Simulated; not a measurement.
## Monolayer H-MoTe2, strain +4 %: surface electronic structure

Aim: the bands that angle-resolved photoemission would see on monolayer H-MoTe2, strain +4 %, and the vacuum level. Spin–orbit coupling is left out of the bands unless a step names it.

Method: DFT, PBEsol, plane-wave PAW, scalar-relativistic; PAW set soft_1.

This is a report of a sequence of runs, with most program output left out.

### Step 1. The starting structure

Symmetry: P6_3/mmc, No. 194, hexagonal system. The conventional cell has a = 3.518 Å, b = 3.518 Å, c = 13.974 Å, α = 90.00°, β = 90.00°, γ = 120.00°. Nearest to Te lie 3 Mo at 2.72 Å. Nearest to Mo lie 6 Te at 2.72 Å. Farther neighbours and most contacts between anions are not listed.

### Step 2. The crystal that the slab is cut from

The crystal itself, as given and without relaxation, is the reference for what the surface changes.

Input file input.yaml:

```yaml
crystal:
  lattice:
    - [3.5182, 0.0, 0.0]
    - [-1.7591, 3.0468505756, 0.0]
    - [0.0, 0.0, 13.9736]
  atoms:
    - { symbol: Te, position: [0.6666666667, 0.3333333333, 0.379] }
    - { symbol: Te, position: [0.3333333333, 0.6666666667, 0.879] }
    - { symbol: Te, position: [0.6666666667, 0.3333333333, 0.121] }
    - { symbol: Te, position: [0.3333333333, 0.6666666667, 0.621] }
    - { symbol: Mo, position: [0.6666666667, 0.3333333333, 0.75] }
    - { symbol: Mo, position: [0.3333333333, 0.6666666667, 0.25] }
kpoints:
  mp_grid: { grid: [12, 12, 2] }
scf:
  occupations: { method: fermi_dirac, width: 0.02 }
  n_extra_bands: 12
hamiltonian:
  xc: pbesol
  pseudopotentials: { kind: paw, paw: { folder: soft_1 }, xc_functional: pbe }
output:
  forces: true
  stress: true
  dos:
    projected: true
    de: 0.05
    e_range: [-30, 12]
    nscf_kmesh: { grid: [12, 12, 4] }
```

On the command line:

```
$ dft run input.yaml --threads 4 --pin off --max-ram 11264MiB --backend cpu --events-out ev --progress --plain --runs-dir out
```

It took 12 s on 4 threads of Arm Neoverse V2, shared host; peak memory 0.68 GiB.

This step gave:

- free energy: -37403.1266 eV
- Fermi energy: 12.66 eV
- symmetry operations: 24
- pressure: -1.101 GPa
- gap on the k-mesh: 0.7373 eV
- zero of energy: valence-band maximum
- share of occupied states in no projected shell: 0.0114 of the occupied states in the window

Maxima picked by a test of local sharpness, so broad peaks and shoulders can be missing; peaks within 0.45 eV of a curve's cut are left out. Valence peaks, by row:

```csv
photon energy (eV),binding energy (eV),height (% of the maximum within 13 eV),main shell,its share (%)
21.2,10.7,7.77,Mo 4d,78.52
21.2,4.749,58.11,Te 5p,63.43
21.2,3.299,63.37,Te 5p,54.77
21.2,2.549,73.47,Mo 4d,56.79
21.2,1.499,100,Mo 4d,58.5
21.2,0.5988,87.19,Mo 4d,68.23
150,10.85,97.3,Te 5s,90.37
150,4.749,53.66,Mo 4d,46.25
150,3.299,64.55,Mo 4d,51.83
150,2.549,73.92,Mo 4d,66.17
150,1.499,100,Mo 4d,68.6
150,0.5988,90.67,Mo 4d,76.93
1487,10.85,67.17,Te 5s,88.66
1487,4.749,64.76,Te 5p,68.17
1487,3.349,70.74,Te 5p,59.25
1487,2.549,74.77,Te 5p,50.71
1487,1.499,100,Te 5p,49.52
1487,0.5988,82.9,Mo 4d,57.09
2150,10.85,82.99,Te 5s,91.5
2150,4.749,70.69,Te 5p,75.12
2150,3.349,75.6,Te 5p,66.69
2150,2.599,75.8,Te 5p,60.98
2150,1.499,100,Te 5p,59.57
2150,0.5988,79.06,Te 5p,50.28
5415,10.85,100,Te 5s,95.91
5415,4.749,55.58,Te 5p,83.88
5415,3.349,58.43,Te 5p,75.75
5415,2.699,53.02,Te 5p,77.43
5415,1.549,67.31,Te 5p,77.82
5415,0.5988,47.83,Te 5p,72.96
```

Recipe: projected DOS times atomic cross section and asymmetry factor (linear light, 0° from the polarisation), occupied states only, Fermi edge at 300 K, a Lorentzian width of 0.2 eV growing by 0.05 eV per eV of binding energy, and a resolution of 0.15 eV. Curves are cut 10 eV under the photon energy, above any shell that the free atom's threshold puts out of reach, or at the lower edge of the window: 11.2 eV at 21.2 eV, 14.5 eV at 150 eV, 14.5 eV at 1486.7 eV, 14.5 eV at 2150 eV and 14.5 eV at 5414.7 eV. Matrix elements of the solid and inelastic losses aren't modelled, nor non-dipole terms, which matter above 3 keV.

How the area divides among the shells (%):

```csv
shell,21.2 eV,150 eV,1486.7 eV,2150 eV,5414.7 eV
Te 5s,0.2,36.6,27.0,31.7,46.2
Te 5p,46.3,19.6,40.5,44.9,45.4
Mo 5s,0.0,1.9,1.1,1.3,1.8
Mo 4d,53.4,41.8,30.9,21.8,6.4
```

Cross sections used, in Mb an electron:

```csv
shell,21.2 eV,150 eV,1486.7 eV,2150 eV,5414.7 eV
Te 5s,0.034,0.027,8.4e-4,4.3e-4,7.4e-5
Te 5p,1.4,0.013,6.2e-4,3.1e-4,3.9e-5
Mo 5s,0.022,0.0084,2.2e-4,1.1e-4,1.8e-5
Mo 4d,5.0,0.047,8.4e-4,2.7e-4,1.1e-5
```

### Step 3. Relaxation

System of this step: Te2Mo. The cell holds 3 atoms: 2 Te and 1 Mo. Cell: a = 3.659 Å, b = 3.659 Å, c = 18.605 Å, α = 90.0°, β = 90.0°, γ = 120.0°. It derives from Te2Mo. How the cell was made: sheets cut from a layered crystal; 1 sheet; biaxial strain (%): 4. Regions: L1, 1 atom (1 Te); L2, 1 atom (1 Mo); L3, 1 atom (1 Te). Vacuum lies along c.

Levels and vacuum steps follow bond lengths, so the atoms are relaxed first. A dispersion term is on.

Input file input.yaml:

```yaml
crystal:
  lattice:
    - [3.658928, 0.0, 0.0]
    - [-1.829464, 3.168724599, 0.0]
    - [0.0, 0.0, 18.6051888]
  atoms:
    - { symbol: Te, position: [0.666666667, 0.333333333, 0.596886649] }
    - { symbol: Mo, position: [0.333333333, 0.666666667, 0.5] }
    - { symbol: Te, position: [0.666666667, 0.333333333, 0.403113351] }
kpoints:
  mp_grid: { grid: [6, 6, 1] }
scf:
  occupations: { method: fermi_dirac, width: 0.02 }
  n_extra_bands: 8
hamiltonian:
  xc: pbesol
  pseudopotentials: { kind: paw, paw: { folder: soft_1 }, xc_functional: pbe }
  dispersion: d3bj
output:
  forces: true
  write_potential: true
  volumetric_format: []
relax:
  f_tol: 0.03
  max_steps: 45
```

Run time: 3.9 s. Hardware: 4 threads; peak memory 0.56 GiB; 14 s of CPU time.

Relaxation path:

```csv
step,energy less that of the first step (eV),largest force component (eV/Å)
1,0.0000,0.8400
2,0.2123,2.1980
3,-0.0543,0.1464
4,-0.0558,0.0164
5,-0.0558,0.0165
```

Relaxation step 2 was tried and not accepted.

The run keeps the 12 symmetry operations that it works with, so distortions that break them were not tested.

The atoms that moved most (Å):

```csv
atom,dx,dy,dz,length
Te1,0.000,0.000,-0.066,0.066
Te3,0.000,0.000,0.066,0.066
```

The relaxed structure:

```xyz
3
Lattice="3.6589 0.0000 0.0000 -1.8295 3.1687 0.0000 0.0000 0.0000 18.6052" Properties=species:S:1:pos:R:3
Te    1.8295    1.0562   11.0395
Mo    0.0000    2.1125    9.3026
Te    1.8295    1.0562    7.5657
```

A gap read on the k-mesh alone can miss the band edges.

This step gave:

| Item | Value |
| --- | --- |
| free energy | -18702.2951 eV |
| Fermi energy | 1.235 eV |
| symmetry operations | 12 |
| gap on the k-mesh | 0.8286 eV |
| ionisation potential, upper face | 5.163 eV |
| upper vacuum level less the lowest empty level (Kohn–Sham affinity) | 4.335 eV |
| ionisation potential, lower face | 5.163 eV |

The relaxation ends 19 meV an atom lower, with a largest force component of 0.017 eV/Å.

### Step 4. Bands by layer

The main run: bands along the zone's path, the projected DOS and the planar potential.

Input file input.yaml:

```yaml
crystal:
  lattice:
    - [3.6589280002, 0.0, 0.0]
    - [-1.8294640001, 3.1687245988, 0.0]
    - [0.0, 0.0, 18.6051888]
  atoms:
    - { symbol: Te, position: [0.6666666667, 0.3333333333, 0.5933559711] }
    - { symbol: Mo, position: [0.3333333333, 0.6666666667, 0.5] }
    - { symbol: Te, position: [0.6666666667, 0.3333333333, 0.4066440289] }
kpoints:
  mp_grid: { grid: [12, 12, 1] }
scf:
  occupations: { method: fermi_dirac, width: 0.02 }
  n_extra_bands: 8
hamiltonian:
  xc: pbesol
  pseudopotentials: { kind: paw, paw: { folder: soft_1 }, xc_functional: pbe }
output:
  forces: true
  write_potential: true
  volumetric_format: []
  dos:
    projected: true
    de: 0.05
    e_range: [-30, 12]
    method: { smearing: { sigma: 0.12, scheme: gaussian } }
  eigenstates:
    kpoints:
      - [0.33333333, 0.33333333, 0.0]
      - [0.31666667, 0.31666667, 0.0]
      - [0.3, 0.3, 0.0]
      - [0.28333333, 0.28333333, 0.0]
      - [0.26666667, 0.26666667, 0.0]
      - [0.25, 0.25, 0.0]
      # [... 40 more points ...]
      - [0.36666667, 0.26666667, 0.0]
      - [0.35, 0.3, 0.0]
    e_range: [-8.0, 6.0]
    unfold:
      supercell_matrix: [[1, 0, 0], [0, 1, 0], [0, 0, 1]]
      layers:
        axis: 3
        edges: [0.191651, 0.429983, 0.467751, 0.532249, 0.570017, 0.808349]
```

The job ended after 9.5 s (4 threads; peak memory 0.66 GiB; 37 s of CPU time).

Numbers from this step:

- free energy: -18701.3310 eV
- Fermi energy: 1.237 eV
- gap on the k-mesh: 0.8308 eV
- share of occupied states in no projected shell: 0.011 of the occupied states in the window
- upper vacuum level less the lowest empty level (Kohn–Sham affinity): 4.333 eV

A(k,E), total over k along the path and E. Zero: valence-band maximum.

Ten even steps from '0' (0.02 eV⁻¹) to '9' (4.47 eV⁻¹), each cell a mean:
```
221100000001110000001134321122
112222222112321112233345533211
000000012479997521112311132000
443221113663225643321000002344
224334676310000255532111123322
012454321000000001234554442100
332100000000000000000011111233
110000000001111000000000000011
223221234433333332100112223322
001245542334444335566665411000
223211222346765444444333453322
110023235666666643321111122111
222443343331112342112333333422
556533332100000023311111122455
332245310000000001355322222233
433323321000000012322332222234
333321012222122221112111112443
000000000001110000000222222100
000000000000000000000000000000
000000000000000000000000000000
000000000000000000000000000000
000000000000000000000000000000
```
Columns: k along the path (Å⁻¹) from 0 to 2.71; rows upwards: E (eV) from -7.28 to 4.27.

A(k,E), top over k along the path and E. Zero: valence-band maximum.

Values in eV⁻¹, 12 rows by 16 columns, each cell a mean:
```
0.14 0.15 0.17 0.18 0.13 0.11 0.23 0.16 0.10 0.18 0.23 0.33 0.53 0.37 0.18 0.14
0.10 0.09 0.08 0.10 0.30 0.79 0.96 0.93 0.54 0.22 0.20 0.19 0.14 0.22 0.18 0.10
0.21 0.24 0.29 0.43 0.51 0.23 0.07 0.11 0.39 0.47 0.29 0.13 0.06 0.08 0.14 0.21
0.05 0.05 0.08 0.09 0.05 0.04 0.04 0.04 0.05 0.05 0.07 0.09 0.07 0.06 0.05 0.04
0.08 0.09 0.11 0.22 0.32 0.25 0.18 0.20 0.26 0.16 0.07 0.10 0.18 0.13 0.10 0.08
0.19 0.26 0.31 0.31 0.23 0.35 0.47 0.42 0.34 0.44 0.51 0.50 0.45 0.42 0.24 0.19
0.21 0.22 0.33 0.32 0.39 0.32 0.20 0.26 0.34 0.24 0.19 0.19 0.19 0.26 0.34 0.21
0.60 0.62 0.49 0.41 0.17 0.04 0.02 0.03 0.10 0.32 0.37 0.25 0.24 0.27 0.47 0.60
0.57 0.42 0.35 0.24 0.18 0.08 0.04 0.05 0.13 0.22 0.32 0.34 0.33 0.32 0.34 0.56
0.09 0.11 0.05 0.03 0.05 0.15 0.18 0.17 0.09 0.03 0.07 0.23 0.27 0.28 0.24 0.09
0.02 0.01 0.01 0.01 0.01 0.01 0.01 0.01 0.01 0.01 0.01 0.02 0.03 0.03 0.02 0.02
0.01 0.01 0.01 0.00 0.00 0.00 0.00 0.00 0.00 0.00 0.01 0.01 0.01 0.01 0.01 0.01
```
Columns: k along the path (Å⁻¹) from 0 to 2.71; rows upwards: E (eV) from -7.28 to 4.27.

A(k,E), middle over k along the path and E. Zero: valence-band maximum.

Values in eV⁻¹, 12 rows by 16 columns, each cell a mean:
```
0.37 0.34 0.30 0.24 0.12 0.08 0.14 0.10 0.08 0.17 0.26 0.39 0.59 0.47 0.36 0.37
0.39 0.21 0.16 0.16 0.35 0.72 0.70 0.76 0.55 0.28 0.34 0.32 0.23 0.34 0.35 0.41
0.69 0.91 1.00 1.03 0.81 0.24 0.06 0.10 0.53 0.88 0.84 0.74 0.69 0.74 0.77 0.68
0.62 0.58 0.42 0.21 0.08 0.06 0.05 0.05 0.06 0.10 0.19 0.49 0.70 0.65 0.63 0.62
0.67 0.57 0.42 0.34 0.38 0.37 0.35 0.36 0.36 0.28 0.16 0.21 0.32 0.45 0.59 0.67
0.24 0.27 0.35 0.46 0.41 0.59 0.83 0.72 0.54 0.68 0.86 0.73 0.54 0.39 0.26 0.24
0.13 0.15 0.30 0.44 0.77 1.10 1.07 1.10 0.90 0.46 0.33 0.29 0.27 0.26 0.22 0.13
0.43 0.49 0.46 0.46 0.37 0.12 0.08 0.09 0.26 0.42 0.33 0.34 0.38 0.40 0.44 0.43
0.31 0.27 0.32 0.37 0.30 0.14 0.08 0.10 0.23 0.36 0.34 0.18 0.14 0.15 0.19 0.31
0.05 0.07 0.05 0.04 0.09 0.25 0.31 0.29 0.16 0.05 0.08 0.16 0.14 0.14 0.11 0.05
0.01 0.01 0.01 0.01 0.01 0.02 0.02 0.02 0.02 0.01 0.01 0.02 0.02 0.02 0.01 0.01
0.01 0.01 0.01 0.01 0.01 0.01 0.01 0.01 0.01 0.01 0.01 0.01 0.01 0.01 0.01 0.01
```
Columns: k along the path (Å⁻¹) from 0 to 2.71; rows upwards: E (eV) from -7.28 to 4.27.

Peaks of A(k,E) at the labelled points: for each region the eleven nearest the zero at most, each over 6 % of that point's highest, and the highest may be left out; weight and spread sum the levels within three half widths or 0.3 eV, so near peaks share levels. Peaks of the spectral function, the first 40 of 78 rows:

```csv
point,weight on,E (eV),A (1/eV),weight near the peak,rms spread of levels (eV)
K,total,-4.12,3.679,2,0.07
K,total,-3.54,2.569,1,0
K,total,-2.86,2.739,2,0.153
K,total,-2.58,2.684,2,0.153
K,total,-1.38,2.244,1,0
K,total,0,2.259,1,0
K,total,0.84,2.261,1,0
K,total,2.28,3.173,2,0.091
K,total,2.36,3.172,2,0.091
K,total,3.92,2.226,1,0
K,top,-4.1,1.018,0.548,0.07
K,top,-3.54,0.706,0.274,0
K,top,-2.84,0.735,0.63,0.15
K,top,-2.58,0.95,0.63,0.15
K,top,-1.38,0.536,0.239,0
K,top,0,0.171,0.072,0
K,top,0.84,0.075,0.026,0
K,top,2.24,0.556,0.303,0.08
K,top,3.92,0.313,0.137,0
K,middle,-4.16,0.501,0.252,0.065
K,middle,-3.54,0.461,0.18,0
K,middle,-2.86,0.832,0.401,0.085
K,middle,-1.38,0.577,0.253,0
K,middle,0,1.611,0.729,0
K,middle,0.84,1.442,0.644,0
K,middle,2.4,1.84,1.067,0.087
K,middle,3.92,0.872,0.39,0
Γ,total,-4.68,2.145,1,0
Γ,total,-1.84,4.502,2,0
Γ,total,-1.02,5.536,3,0.074
Γ,total,-0.02,2.308,1,0
Γ,total,2.9,5.053,4,0.164
Γ,total,3.22,5.066,4,0.164
Γ,top,-4.68,0.487,0.228,0
Γ,top,-1.84,0.403,0.165,0
Γ,top,-1.12,0.964,0.549,0.077
Γ,top,-0.02,0.374,0.161,0
Γ,top,2.9,1.508,1.211,0.164
Γ,top,3.22,1.546,1.211,0.164
Γ,middle,-4.68,0.82,0.382,0
```

The DOS has structure finer than the step of the table below, so its rows give means over 1 eV, whole bins alone (the curve runs from -14.1 to 5.64 eV). Peaks (eV: height): total -3.2: 5.05, -1.3: 5.04, -0.6: 5.39, 1.6: 5.51; Te 5p -4.1: 2.81, -3.2: 3.11, -1.2: 3.21, -0.6: 2.61; Mo 4d -2.4: 1.84, -0.5: 2.70, 1.6: 3.62, 2.2: 2.23; Te 5s -10.7: 3.13, -10.2: 2.56, -3.3: 0.388; Mo 5s -3.3: 0.258, 4.3: 0.398, 4.9: 0.519, 5.4: 0.237.

* holds the states left over by the projection beside any projected weight of its own. DOS against E, zero at the valence-band maximum; means over each step; values in states/eV/cell:

```csv
E (eV),total,Te 5p,Mo 4d,Te 5s,Mo 5s,Mo 5p*,Te 4d
-13,5.5e-4,7.1e-6,0,3.4e-4,2.1e-4,0,0
-12,0.523,0.0177,0.00465,0.343,0.156,0.00174,1.7e-5
-11,2.09,0.0833,0.105,1.76,0.129,0.0171,2.0e-4
-10,1.39,0.0238,0.172,1.18,0.00318,0.00472,9.9e-5
-9,0,0,0,0,0,0,0
-8,0,0,0,0,0,0,0
-7,0,0,0,0,0,0,0
-6,0,0,0,0,0,0,0
-5,0.708,0.482,0.119,0.0195,0.0769,0.0104,2.9e-4
-4,2.35,1.55,0.633,0.0508,0.0798,0.0332,0.00106
-3,2.96,1.87,0.769,0.165,0.102,0.0506,0.00131
-2,2.76,1.38,1.30,0.0204,0.0145,0.0410,0.00175
-1,3.69,2.14,1.39,0.0716,0.0177,0.0704,0.00130
0,1.53,0.463,1.01,0.0167,0.0101,0.0315,6.4e-4
1,1.26,0.229,0.968,0.00310,0.0407,0.0189,3.1e-4
2,3.56,1.31,2.00,0.0831,0.0340,0.136,0.00149
3,1.93,1.06,0.721,0.0491,0.00176,0.0937,8.0e-4
4,1.56,0.668,0.522,0.0554,0.127,0.185,5.9e-4
5,1.52,0.0955,0.0273,0.0196,0.241,1.14,3.2e-4
```

Sums over each group's atoms; a table of it gives point samples, which can step over narrow peaks. The DOS of the group by E, zero at the valence-band maximum; 7 of 8 lines; values in states/eV:

```csv
E (eV),layer 2: Mo 4d,layer 1: Te 5p,layer 3: Te 5p,layer 1: Te 5s,layer 3: Te 5s,layer 2: Mo 5s,layer 1: Te 4d
-13,0,0,0,0,0,0,0
-12,0.00379,0.00960,0.00960,0.214,0.214,0.216,7.4e-6
-11,0.0838,0.0467,0.0467,0.955,0.955,0.150,1.1e-4
-10,0.203,0.00384,0.00384,0.603,0.603,0,3.1e-5
-9,0,0,0,0,0,0,0
-8,0,0,0,0,0,0,0
-7,0,0,0,0,0,0,0
-6,0,0,0,0,0,0,0
-5,0.0805,0.217,0.217,0.00631,0.00631,0.0776,9.2e-5
-4,1.09,1.24,1.24,0.0318,0.0318,0.0490,8.0e-4
-3,0.793,0.829,0.829,0.0819,0.0819,0.0958,6.5e-4
-2,1.15,0.748,0.748,0.0130,0.0130,0.0313,8.8e-4
-1,0.807,0.963,0.963,0.0387,0.0387,0.00468,3.8e-4
0,0.668,0.0826,0.0826,0.00520,0.00520,0.00547,1.9e-4
1,0.646,0.0368,0.0368,3.4e-5,3.4e-5,0.0421,6.2e-5
2,1.27,0.496,0.496,0.0486,0.0486,0.00992,5.7e-4
3,0.375,0.374,0.374,0.00935,0.00935,4.8e-4,2.1e-4
4,0.123,0.0687,0.0687,0.0111,0.0111,0.0728,7.5e-5
5,0.0513,0.0914,0.0914,0.0121,0.0121,0.445,3.2e-4
```

This run's widths, added to any smearing of the DOS itself: Gaussian 0.2 eV, Lorentzian 0.1 eV plus 0.08 an eV of depth. The intensity by binding energy, zero at the valence-band maximum; values in % of the maximum within 13 eV:

```csv
binding energy (eV),21.2 eV,40.8 eV,100 eV,1486.7 eV,5950 eV
-1,1.68,1.62,2.03,1.91,2.00
0,34.4,36.6,29.0,30.5,20.1
1,60.1,53.4,77.2,72.9,82.9
2,58.3,55.9,63.8,62.5,60.2
3,46.1,40.0,68.0,61.1,75.9
4,41.2,35.2,57.9,53.2,64.5
5,11.0,8.77,18.6,16.1,21.8
6,1.91,1.66,3.91,3.15,4.64
7,0.973,0.922,3.15,2.24,3.90
8,0.786,0.847,4.46,2.86,5.71
9,1.19,1.48,10.5,6.39,13.7
10,5.03,6.72,51.4,30.8,67.1
11,3.93,5.88,63.8,37.3,84.4
12,-,1.80,24.0,13.8,31.6
13,-,0.626,6.98,4.06,9.17
14,-,0.326,2.99,1.78,3.92
```

[end of part 1 of 2]

[Logs are printed without paths, hosts, clocks, repeated set-up lines and the standing remarks that a program may print on its own settings, such as how far it seeks lower states.]

[Hosts, paths, dates, database ids (printed as entryN), source tags and the programs' standing remarks are cut or masked in the printed files.]

[Maps of the electrostatic potential energy from the program leave out the sawtooth potential of an applied field or a dipole correction, so their vacuum need not be flat; work functions include it.]
